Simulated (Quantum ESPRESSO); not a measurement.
# NaF (Fm-3m): phonons against volume

Wanted: mode Grüneisen parameters of NaF and a free-energy fit over volumes.

Experimental results on record:
- volume expansion coefficient 95.1 1e-6/K and heat capacity C_P per formula unit 46.9 J/mol/K near room temperature (given in “High-Throughput Prediction of Finite-Temperature Properties using the Quasi-Harmonic Approximation”, 2016, arXiv:1603.06924)
- volume expansion coefficient 102.6 1e-6/K near room temperature (given in “Descriptors for thermal expansion in solids”, 2017, arXiv:1701.03966)

Calculated with Quantum ESPRESSO 7.5; DFT PBEsol, scalar-relativistic, plane waves, PseudoDojo norm-conserving pseudopotentials.

## (1) Set-up

It takes space group Fm-3m (No. 225, cubic). The conventional cell has a = 4.640 Å, b = 4.640 Å, c = 4.640 Å, α = 90.00°, β = 90.00°, γ = 90.00°. Nearest to Na lie 6 F at 2.32 Å. Nearest to F lie 6 Na at 2.32 Å. Farther neighbours and most contacts between anions are not listed.

## (2) Probe on a coarse mesh

Before spending time, one coarse run tells the gap and the pressure of the starting cell.

The input, probe.in:

```
&CONTROL
  calculation = 'scf'
  prefix      = 'x'
  outdir      = './tmp'
  pseudo_dir  = './pseudo'
  tprnfor     = .true.
  tstress     = .true.
  verbosity   = 'high'
/
&SYSTEM
  ibrav       = 0
  nat         = 2
  ntyp        = 2
  ecutwfc     = 88.0
  occupations = 'smearing'
  smearing    = 'gaussian'
  degauss     = 0.01
/
&ELECTRONS
  conv_thr         = 1.0d-07
  mixing_beta      = 0.7
  electron_maxstep = 100
/
ATOMIC_SPECIES
 Na     22.9898  Na.upf
 F      18.9984  F.upf
CELL_PARAMETERS angstrom
     0.000000000    2.320000000    2.320000000
     2.320000000    0.000000000    2.320000000
     2.320000000    2.320000000    0.000000000
ATOMIC_POSITIONS crystal
 Na     0.000000000   0.000000000   0.000000000
 F      0.500000000   0.500000000   0.500000000
K_POINTS automatic
 6 6 6 0 0 0
```

Command:

```bash
OMP_NUM_THREADS=1 mpirun -n 8 pw.x -nk 8 -in probe.in > probe.out
```

Output:

```text
Program PWSCF v.7.5

     This program is part of the open-source Quantum ESPRESSO suite
     for quantum simulation of materials; please cite
         "P. Giannozzi et al., J. Phys.:Condens. Matter 21 395502 (2009);
         "P. Giannozzi et al., J. Phys.:Condens. Matter 29 465901 (2017);
         "P. Giannozzi et al., J. Chem. Phys. 152 154105 (2020);
     in publications or presentations arising from this work. More details at

     Message from routine setup:
     using ibrav=0 with symmetry is DISCOURAGED, use correct ibrav instead

     G-vector sticks info
     --------------------
     sticks:   dense  smooth     PW     G-vecs:    dense   smooth      PW
     Sum         931     931    283                18883    18883    3119

     Using Slab Decomposition

     bravais-lattice index     =            0
     lattice parameter (alat)  =       6.2001  a.u.
     unit-cell volume          =     168.5352 (a.u.)^3
     number of atoms/cell      =            2
     number of atomic types    =            2
     number of electrons       =        16.00
     number of Kohn-Sham states=           12
     kinetic-energy cutoff     =      88.0000  Ry
     charge density cutoff     =     352.0000  Ry
     scf convergence threshold =      1.0E-07
     mixing beta               =       0.7000
     number of iterations used =            8  plain     mixing
     Exchange-correlation= PBESOL
                           (   1   4  10   8   0   0   0)

     celldm(1)=   6.200145  celldm(2)=   0.000000  celldm(3)=   0.000000
     celldm(4)=   0.000000  celldm(5)=   0.000000  celldm(6)=   0.000000

     crystal axes: (cart. coord. in units of alat)
               a(1) = (   0.000000   0.707107   0.707107 )
               a(2) = (   0.707107   0.000000   0.707107 )
               a(3) = (   0.707107   0.707107   0.000000 )

     reciprocal axes: (cart. coord. in units 2 pi/alat)
               b(1) = ( -0.707107  0.707107  0.707107 )
               b(2) = (  0.707107 -0.707107  0.707107 )
               b(3) = (  0.707107  0.707107 -0.707107 )

     PseudoPot. # 1 for Na read from file:
     ./pseudo/Na.upf
     Pseudo is Norm-conserving, Zval =  9.0
     Using radial grid of 2016 points,  4 beta functions with:
                l(1) =   0
                l(2) =   0
                l(3) =   1
                l(4) =   1

     PseudoPot. # 2 for F  read from file:
     ./pseudo/F.upf
     Pseudo is Norm-conserving + core correction, Zval =  7.0
     Using radial grid of  832 points,  5 beta functions with:
                l(1) =   0
                l(2) =   0
                l(3) =   1
                l(4) =   1
                l(5) =   2

     atomic species   valence    mass     pseudopotential
     Na                9.00    22.98980     Na( 1.00)
     F                 7.00    18.99840     F ( 1.00)

     48 Sym. Ops., with inversion, found

                                    s                        frac. trans.

      isym =  1     identity

 cryst.   s( 1) = (     1          0          0      )
                  (     0          1          0      )
                  (     0          0          1      )

 cart.    s( 1) = (  1.0000000 -0.0000000  0.0000000 )
                  ( -0.0000000  1.0000000  0.0000000 )
                  ( -0.0000000  0.0000000  1.0000000 )

      isym =  2     180 deg rotation - cart. axis [0,0,1]

 cryst.   s( 2) = (     0          1         -1      )
                  (     1          0         -1      )
                  (     0          0         -1      )

 cart.    s( 2) = ( -1.0000000  0.0000000  0.0000000 )
                  (  0.0000000 -1.0000000  0.0000000 )
                  (  0.0000000 -0.0000000  1.0000000 )

      isym =  3     180 deg rotation - cart. axis [0,1,0]

 cryst.   s( 3) = (     0         -1          1      )
                  (     0         -1          0      )
                  (     1         -1          0      )

 cart.    s( 3) = ( -1.0000000 -0.0000000 -0.0000000 )
                  (  0.0000000  1.0000000 -0.0000000 )
                  (  0.0000000  0.0000000 -1.0000000 )

      isym =  4     180 deg rotation - cart. axis [1,0,0]

 cryst.   s( 4) = (    -1          0          0      )
                  (    -1          0          1      )
                  (    -1          1          0      )

 cart.    s( 4) = (  1.0000000  0.0000000 -0.0000000 )
                  ( -0.0000000 -1.0000000 -0.0000000 )
                  ( -0.0000000 -0.0000000 -1.0000000 )

      isym =  5     180 deg rotation - cart. axis [1,1,0]

 cryst.   s( 5) = (    -1          0          1      )
[...]
cart.    s( 5) = ( -0.0000000  1.0000000 -0.0000000 )
[...]
isym =  6     180 deg rotation - cart. axis [1,-1,0]

 cryst.   s( 6) = (     0         -1          0      )
[...]
cart.    s( 6) = (  0.0000000 -1.0000000 -0.0000000 )
[...]
isym =  7      90 deg rotation - cart. axis [0,0,-1]

 cryst.   s( 7) = (     0          1          0      )
[...]
cart.    s( 7) = (  0.0000000  1.0000000  0.0000000 )
[...]
isym =  8      90 deg rotation - cart. axis [0,0,1]

 cryst.   s( 8) = (     1          0         -1      )
[...]
cart.    s( 8) = ( -0.0000000 -1.0000000  0.0000000 )
[...]
isym =  9     180 deg rotation - cart. axis [1,0,1]

 cryst.   s( 9) = (    -1          1          0      )
[...]
cart.    s( 9) = (  0.0000000  0.0000000  1.0000000 )
[...]
isym = 10     180 deg rotation - cart. axis [-1,0,1]

 cryst.   s(10) = (     0          0         -1      )
[...]
cart.    s(10) = ( -0.0000000  0.0000000 -1.0000000 )
[...]
isym = 11      90 deg rotation - cart. axis [0,1,0]

 cryst.   s(11) = (     0          0          1      )
[...]
cart.    s(11) = ( -0.0000000 -0.0000000  1.0000000 )
[...]
isym = 12      90 deg rotation - cart. axis [0,-1,0]

 cryst.   s(12) = (     1         -1          0      )
[...]
cart.    s(12) = (  0.0000000 -0.0000000 -1.0000000 )
[...]
isym = 13     180 deg rotation - cart. axis [0,1,1]

 cryst.   s(13) = (     1          0          0      )
[...]
cart.    s(13) = ( -1.0000000  0.0000000 -0.0000000 )
[...]
isym = 14     180 deg rotation - cart. axis [0,1,-1]

 cryst.   s(14) = (    -1          0          0      )
[...]
11.4305  13.1382  20.7879  20.7879

     occupation numbers
     1.0000   1.0000   1.0000   1.0000   1.0000   1.0000   1.0000   1.0000
     0.0000   0.0000   0.0000   0.0000

          k = 0.2357 0.0000-0.0000 (  2337 PWs)   bands (ev):

   -45.9588 -18.4797 -18.0281 -18.0281 -17.6495   0.2696   0.7030   0.7030
     8.2023  16.9677  19.9089  19.9089

     occupation numbers
     1.0000   1.0000   1.0000   1.0000   1.0000   1.0000   1.0000   1.0000
     0.0000   0.0000   0.0000   0.0000

          k = 0.3536 0.1179-0.1179 (  2347 PWs)   bands (ev):

   -45.9533 -18.6242 -18.0379 -18.0367 -17.4594  -0.2434   0.5484   0.5894
     9.8076  15.1815  19.5956  20.2282

     occupation numbers
     1.0000   1.0000   1.0000   1.0000   1.0000   1.0000   1.0000   1.0000
     0.0000   0.0000   0.0000   0.0000

          k =-0.2357-0.4714 0.4714 (  2352 PWs)   bands (ev):

   -45.9488 -18.7308 -18.0522 -18.0375 -17.3104  -0.5849   0.3670   0.5212
    11.7597  13.5258  18.6567  20.5768

     occupation numbers
     1.0000   1.0000   1.0000   1.0000   1.0000   1.0000   1.0000   1.0000
     0.0000   0.0000   0.0000   0.0000

          k =-0.1179-0.3536 0.3536 (  2358 PWs)   bands (ev):

   -45.9499 -18.7314 -18.0601 -18.0274 -17.3120  -0.5063   0.3541   0.5643
    11.1267  14.1104  18.4939  21.0863

     occupation numbers
     1.0000   1.0000   1.0000   1.0000   1.0000   1.0000   1.0000   1.0000
     0.0000   0.0000   0.0000   0.0000

          k = 0.0000-0.2357 0.2357 (  2361 PWs)   bands (ev):

[...]
occupation numbers
[...]
k = 0.4714 0.0000-0.0000 (  2373 PWs)   bands (ev):

[...]
occupation numbers
[...]
k =-0.1179-0.5893 0.5893 (  2339 PWs)   bands (ev):

[...]
occupation numbers
[...]
k =-0.0000-0.4714 0.4714 (  2315 PWs)   bands (ev):

[...]
occupation numbers
[...]
k =-0.7071 0.0000 0.0000 (  2346 PWs)   bands (ev):

   -45.9458 -18.1562 -18.0684 -18.0684 -17.9199  -0.4729   0.4063   0.4063
    13.7739  13.9633  14.3511  20.4224

     occupation numbers
     1.0000   1.0000   1.0000   1.0000   1.0000   1.0000   1.0000   1.0000
     0.0000   0.0000   0.0000   0.0000

          k =-0.2357-0.4714 0.7071 (  2358 PWs)   bands (ev):

   -45.9489 -18.6004 -18.0744 -18.0482 -17.4354  -0.3636   0.2856   0.4787
    11.4524  14.4011  17.7001  19.4674

     occupation numbers
     1.0000   1.0000   1.0000   1.0000   1.0000   1.0000   1.0000   1.0000
     0.0000   0.0000   0.0000   0.0000

          k =-0.1179-0.3536 0.5893 (  2346 PWs)   bands (ev):

   -45.9467 -18.5804 -18.0909 -18.0667 -17.4209  -0.3254   0.0801   0.4012
    13.0471  13.5608  16.8773  18.7035

     occupation numbers
     1.0000   1.0000   1.0000   1.0000   1.0000   1.0000   1.0000   1.0000
     0.0000   0.0000   0.0000   0.0000

          k =-0.7071 0.2357 0.0000 (  2340 PWs)   bands (ev):

   -45.9457 -18.3888 -18.1340 -18.0901 -17.5735  -0.2766   0.1606   0.2827
    13.8106  13.9021  15.3265  18.4193

     occupation numbers
     1.0000   1.0000   1.0000   1.0000   1.0000   1.0000   1.0000   1.0000
     0.0000   0.0000   0.0000   0.0000

     the Fermi energy is     5.8499 ev

!    total energy              =    -140.60901824 Ry
     estimated scf accuracy    <       0.00000002 Ry
     smearing contrib. (-TS)   =      -0.00000000 Ry
     internal energy E=F+TS    =    -140.60901824 Ry

     The total energy is F=E-TS. E is the sum of the following terms:
     one-electron contribution =     -77.79858967 Ry
     hartree contribution      =      45.31070887 Ry
     xc contribution           =     -24.48622880 Ry
     ewald contribution        =     -83.63490864 Ry

     convergence has been achieved in   7 iterations

     Forces acting on atoms (cartesian axes, Ry/au):

     atom    1 type  1   force =     0.00000000   -0.00000000   -0.00000000
     atom    2 type  2   force =     0.00000000    0.00000000    0.00000000
     The non-local contrib.  to forces
     atom    1 type  1   force =    -0.00000000    0.00000000    0.00000000
     atom    2 type  2   force =    -0.00000000    0.00000000    0.00000000
     The ionic contribution  to forces
     atom    1 type  1   force =    -0.00000000   -0.00000000   -0.00000000
     atom    2 type  2   force =    -0.00000000    0.00000000   -0.00000000
     The local contribution  to forces
     atom    1 type  1   force =     0.00000000    0.00000000    0.00000000
     atom    2 type  2   force =     0.00000000    0.00000000    0.00000000
     The core correction contribution to forces
     atom    1 type  1   force =     0.00000000    0.00000000    0.00000000
     atom    2 type  2   force =    -0.00000000   -0.00000000   -0.00000000
     The Hubbard contrib.    to forces
     atom    1 type  1   force =     0.00000000    0.00000000    0.00000000
     atom    2 type  2   force =     0.00000000    0.00000000    0.00000000
     The SCF correction term to forces
     atom    1 type  1   force =    -0.00000000    0.00000000    0.00000000
     atom    2 type  2   force =    -0.00000000    0.00000000    0.00000000

     Total force =     0.000000     Total SCF correction =     0.000000

     Computing stress (Cartesian axis) and pressure

          total   stress  (Ry/bohr**3)                   (kbar)     P=       -3.88
  -0.00002639   0.00000000   0.00000000           -3.88        0.00        0.00
   0.00000000  -0.00002639   0.00000000            0.00       -3.88        0.00
   0.00000000  -0.00000000  -0.00002639            0.00       -0.00       -3.88

     kinetic stress (kbar)  51235.65      0.00     -0.00
                                0.00  51235.65      0.00
                               -0.00      0.00  51235.65

     local   stress (kbar) -10865.11     -0.00      0.00
                               -0.00 -10865.11      0.00
                                0.00      0.00 -10865.11

     nonloc. stress (kbar) -22563.80      0.00      0.00
                               -0.00 -22563.80      0.00
                                0.00      0.00 -22563.80

     hartree stress (kbar)  13183.07      0.00      0.00
                                0.00  13183.07      0.00
                                0.00      0.00  13183.07

     exc-cor stress (kbar)  -5125.70     -0.00      0.00
                               -0.00  -5125.70      0.00
                                0.00      0.00  -5125.70

     corecor stress (kbar)  -1534.56     -0.00     -0.00
                               -0.00  -1534.56      0.00
                               -0.00      0.00  -1534.56

     ewald   stress (kbar) -24333.44      0.00      0.00
                                0.00 -24333.44      0.00
                                0.00      0.00 -24333.44

     hubbard stress (kbar)      0.00      0.00      0.00
                                0.00      0.00      0.00
                                0.00      0.00      0.00

     DFT-D   stress (kbar)      0.00      0.00      0.00
[...]
XDM     stress (kbar)      0.00      0.00      0.00
[...]
dft-nl  stress (kbar)      0.00      0.00      0.00
                                0.00      0.00      0.00
                                0.00      0.00      0.00

     TS-vdW  stress (kbar)      0.00      0.00      0.00
                                0.00      0.00      0.00
                                0.00      0.00      0.00

     MDB     stress (kbar)      0.00      0.00      0.00
                                0.00      0.00      0.00
                                0.00      0.00      0.00

     3D-RISM stress (kbar)      0.00      0.00      0.00
                                0.00      0.00      0.00
                                0.00      0.00      0.00

     Writing all to output data dir ./tmp/x.save/ :
     XML data file, charge density, pseudopotentials, collected wavefunctions

   JOB DONE.
```

Run time: 2.6 s. Hardware: 8 MPI ranks of Intel Xeon Platinum 8259CL at 2.50GHz (Skylake/Cascade Lake), shared host; 19 s of CPU time.

A gap read on the k-mesh alone can miss the band edges.

Numbers from this step:

```
volume per atom   : 12.49 Å³
pressure          : -0.3880 GPa
gap on the k-mesh : 6.180 eV
```

The start is under -0.39 GPa at this level and looks like an insulator or semiconductor on this mesh.

[end of part 1 of 8]

[Logs are printed without paths, hosts, clocks, repeated set-up lines and the standing remarks that a program may print on its own settings, such as how far it seeks lower states.]

[Hosts, paths, dates, database ids (printed as entryN), source tags and the programs' standing remarks are cut or masked in the printed files.]

[A step with changed settings may run another functional than the one named; its input shows which.]

[Pressures of single members of a volume series are the stress at the run's cutoff; with an incomplete basis they can lie off −dE/dV of the same runs, and they are not shown converged.]
